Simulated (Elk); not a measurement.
## ErBi: which magnetic order is lowest

Does ErBi prefer parallel or opposed moments, or none?

Method: PBE with U = 6.00 eV on Er f; all-electron APW+lo, Dirac cores, scalar-relativistic bands, in Elk 11.2.3 (patched build).

Report form: the programs' logs are mostly left out.

## Step 1: The starting structure

It takes space group Fm-3m (No. 225, cubic). Conventional cell: a = 6.186 Å, b = 6.186 Å, c = 6.186 Å, α = 90.00°, β = 90.00°, γ = 90.00°. Er has 6 Bi at 3.09 Å nearest. Nearest to Bi lie 6 Er at 3.09 Å. Farther neighbours are not listed.

Structure file:

```cif
data_structure
_symmetry_space_group_name_H-M 'Fm-3m'
_symmetry_Int_Tables_number 225
_cell_length_a 6.1860
_cell_length_b 6.1860
_cell_length_c 6.1860
_cell_angle_alpha 90.000
_cell_angle_beta 90.000
_cell_angle_gamma 90.000
_cell_volume 236.72
loop_
_atom_site_label
_atom_site_type_symbol
_atom_site_symmetry_multiplicity
_atom_site_Wyckoff_symbol
_atom_site_fract_x
_atom_site_fract_y
_atom_site_fract_z
_atom_site_occupancy
Er1 Er 4 b 0.50000 0.00000 0.00000 1
Bi1 Bi 4 a 0.00000 0.00000 0.00000 1
```

## Step 2: Order 1, typed as ferro +

The parallel start comes first: it fits the smallest cell, keeps the most symmetry and shows whether parallel moments form. A Hubbard term is added for the open shell, at a value in common use.

The last three numbers of an atom's line are a seed field in its sphere. It points against the wanted moment and shrinks by the factor reducebf each loop.

elk.in reads:

```
tasks
  0
  33
  73

xctype
  20

rgkmax
  7.0

nempty
  8

swidth
  0.003675

reducebf
  0.6

epsengy
  1e-05

maxscl
  100

lmaxi
  3

spinpol
  .true.

sppath
  './'

avec
  0.00000000000 5.84492290347 5.84492290347
  5.84492290347 0.00000000000 5.84492290347
  5.84492290347 5.84492290347 0.00000000000

atoms
  2
  'Er.in'
  1
  0.5000000000 0.5000000000 0.5000000000   0.000000 0.000000 -0.300000
  'Bi.in'
  1
  0.0000000000 0.0000000000 0.0000000000   0.000000 0.000000 0.000000

ngridk
  12 12 12

dft+u
  1 1
  1 3 0.220496 0.000000

plot3d
  0 0 0
  1 0 0
  0 1 0
  0 0 1
  22 22 22
```

Started as:

```sh
$ OMP_NUM_THREADS=8 elk
```

Elapsed: 3.8 min, on 8 threads of Arm Neoverse V2, shared host; peak memory 0.77 GiB; 22 min of CPU time.

Numbers from this step:

| Property | Result |
| --- | --- |
| density of states at the Fermi level | 1.138 states/eV/cell |
| moment between the spheres | 0.01748 μB |
| magnetization | 2.937 μB |
| final state | ferromagnetic |
| largest moment | 2.931 μB |

After 47 cycles the largest moment stands at 2.93 μB.

## Step 3: Order 2, typed as antiferro q=(0,1/2,1/2) +-

Another pattern of signs weighs the neighbour shells otherwise.

The cell is doubled to 4 atoms to hold this order. Its mesh is chosen so that both cells sample the same points.

elk.in reads:

```
tasks
  0

xctype
  20

rgkmax
  7.0

nempty
  8

swidth
  0.003675

reducebf
  0.6

epsengy
  1e-05

maxscl
  100

lmaxi
  3

spinpol
  .true.

sppath
  './'

avec
  0.00000000000 5.84492290347 5.84492290347
  11.68984580694 0.00000000000 11.68984580694
  11.68984580694 5.84492290347 5.84492290347

atoms
  2
  'Er.in'
  2
  0.5000000000 0.0000000000 0.5000000000   0.000000 0.000000 -0.300000
  0.5000000000 0.5000000000 0.5000000000   0.000000 0.000000 0.300000
  'Bi.in'
  2
  0.0000000000 0.0000000000 0.0000000000   0.000000 0.000000 0.000000
  0.0000000000 0.5000000000 0.0000000000   0.000000 0.000000 0.000000

ngridk
  12 6 12

dft+u
  1 1
  1 3 0.220496 0.000000
```

Started as:

```sh
$ OMP_NUM_THREADS=8 elk
```

Run time: 41 min. Hardware: 8 threads; peak memory 1.3 GiB.

The run was cut off at its time limit.

The energy still jumps by eV from cycle to cycle: the cycles are not settling, and other mixing or another start is needed.

After 91 loops the RMS change of the potential stands at 8e-02 Ha, and it does not fall steadily.

## Step 4: Order 3, typed as no spin polarisation

A run without seeds gives the energy of the state without moments.

elk.in reads:

```
tasks
  0

xctype
  20

rgkmax
  7.0

nempty
  8

swidth
  0.003675

epsengy
  1e-05

maxscl
  100

lmaxi
  3

sppath
  './'

avec
  0.00000000000 5.84492290347 5.84492290347
  5.84492290347 0.00000000000 5.84492290347
  5.84492290347 5.84492290347 0.00000000000

atoms
  2
  'Er.in'
  1
  0.5000000000 0.5000000000 0.5000000000   0.000000 0.000000 0.000000
  'Bi.in'
  1
  0.0000000000 0.0000000000 0.0000000000   0.000000 0.000000 0.000000

ngridk
  12 12 12

dft+u
  1 1
  1 3 0.220496 0.000000
```

Started as:

```sh
$ OMP_NUM_THREADS=8 elk
```

Run time: 21 s. Hardware: 8 threads; peak memory 0.35 GiB; 2.3 min of CPU time.

Numbers from this step:

```
density of states at the Fermi level : 2.008 states/eV/cell
final state                          : non-magnetic (no spin polarisation)
```

It lies 1976 meV a seeded atom over the first start.

## Step 5: The states side by side

These are free energies at a smearing of 0.1 eV, so its entropy term is in the differences. They are divided by the number of seeded atoms, so that cells of unlike size compare. Wavevectors q in the names are fractions of the reciprocal vectors of the first run's cell.

Orders:

```tsv
start	final state	typed order kept	energy over the lowest (meV a seeded atom)	largest sphere moment (μB)	net moment (μB a primitive cell)	DOS at the Fermi level (states/eV a primitive cell)	mesh matched	CPU time (s)
ferro +	ferromagnetic	yes	0	2.931	2.937	1.138	yes	1330
no spin polarisation	non-magnetic	-	1976	0	0	2.008	yes	140.9
```

## Step 6: Results

```yaml
lower_run: with moments
largest_site_moment: 2.93 μB
next_state: non-magnetic, 1976 meV a seeded atom higher
run_without_spin_seeds_over_the_lowest: 1976 meV a seeded atom
```

What this shows: No opposed order could be compared. The parallel start holds moments up to 2.93 μB. 1 start gave no converged result and is missing from the ranking; a lower order may hide there. Under a U a spinless open shell is left with part-filled orbitals, which the U penalises, so its energy is no clean measure of what the moments gain. No antiferromagnetic order was obtained, so the session says nothing on how the moments order. Open f shells have many stationary orbital fillings, so the state need not be the lowest, and spin-only moments miss the orbital part.

[Logs and program files are shortened in this print: banners, set-up blocks, solver, clock and traceback lines can be left out without a mark of their own.]

[Logs are printed without paths, hosts, clocks, repeated set-up lines and the standing remarks that a program may print on its own settings, such as how far it seeks lower states.]

[Hosts, paths, dates, database ids (printed as entryN), source tags and the programs' standing remarks are cut or masked in the printed files.]

[Where a cell is said to come from a database of computed structures, the database is the Materials Project.]
